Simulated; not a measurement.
# InP (F-43m): optical mode 2 T2, singlet against strain, fitted and tested on a withheld row

The database entry behind the starting cell differs from later determinations by our own check (0.1 to 0.3 % short, probably kX units), so it need not match the best structure at ambient conditions.

System: InP (F-43m), 1 P and 1 In in the cell. From the study “InP (F-43m) under biaxial strain in the (111) plane”.

Method: DFT PBE, scalar-relativistic, plane waves, PAW; PAW set soft_1. Settings shared by all rows: cutoff 420 eV. 3 further members of the series met a limit of time or did not converge and are missing. With the field response the log warns that the k mesh is coarse for the force constants too, so the frequencies are to be taken as unconverged. These are harmonic frequencies at zero temperature: anharmonic shifts, linewidths and thermal expansion are left out. Only the zone centre was solved, so an instability at another wavevector cannot show here.

Without the LO-TO term; optical modes are counted from below at rest and tracked from member to member by their patterns, and modes that stay within 0.3 cm⁻¹ of each other stand once; labels, where given, are those at rest; the edges not held and the atoms are relaxed in each cell.

Results; the value marked ? is withheld:

```csv
strain (%),"optical mode 2 T2, singlet (cm⁻¹)"
-2,291.19
-1,287.33
0,284.13
1,281.33
2,279.03
3,?
```

In doubt: the program warns that the response may not be converged on this k-mesh (in some of the runs), which bears on the force constants and all frequencies.

Q: Fit the rows given and predict the optical mode 2 T2, singlet at strain = 3 %.

**Law.** A mode that keeps its pattern shifts smoothly with strain, linearly at first; a parabola holds the slope and its change. In symbols, ω = c0 + c1 x + c2 x², x in %, with optical mode 2 T2, singlet in cm⁻¹.

**Fit.** Least squares on 5 rows gives c0 = 284.099, c1 = -3.032 and c2 = 0.25143.

| strain (%) | computed | fit | computed − fit |
| --- | --- | --- | --- |
| -2 | 291.19 | 291.169 | 0.021 |
| -1 | 287.33 | 287.382 | -0.052 |
| 0 | 284.13 | 284.099 | 0.031 |
| 1 | 281.33 | 281.318 | 0.012 |
| 2 | 279.03 | 279.041 | -0.011 |

At zero strain the mode shifts by -3.03 cm⁻¹, or -1.07 %, for each percent of strain.

**Prediction.** At strain = 3 % the law predicts 277.266 cm⁻¹. The computed value is 277.10 cm⁻¹, 0.166 below the prediction (0.1 % of it). The row lies beyond the fitted rows, so this is an extrapolation. The miss is 5.6 times the rms residual of the fit, 0.030.

Measured cost of this study's runs, whether or not they are used above (PBE, InP, 2 atoms, cutoff 420 eV), all on 4 threads of Arm Neoverse V1, shared host:

| run | k-mesh | runs | wall time |
| --- | --- | --- | --- |
| cell relaxation | 8×8×8 | 1 | 2.7 s |
| cell relaxation | 10×10×10 | 1 | 2.4 s |
| cell relaxation | 20×20×20 | 6 | 10 to 61 s each |
| DFPT phonons | 20×20×20 | 6 | 2.5 to 3.9 min each |

[Logs are printed without paths, hosts, clocks, repeated set-up lines and the standing remarks that a program may print on its own settings, such as how far it seeks lower states.]

[Hosts, paths, dates, database ids (printed as entryN), source tags and the programs' standing remarks are cut or masked in the printed files.]
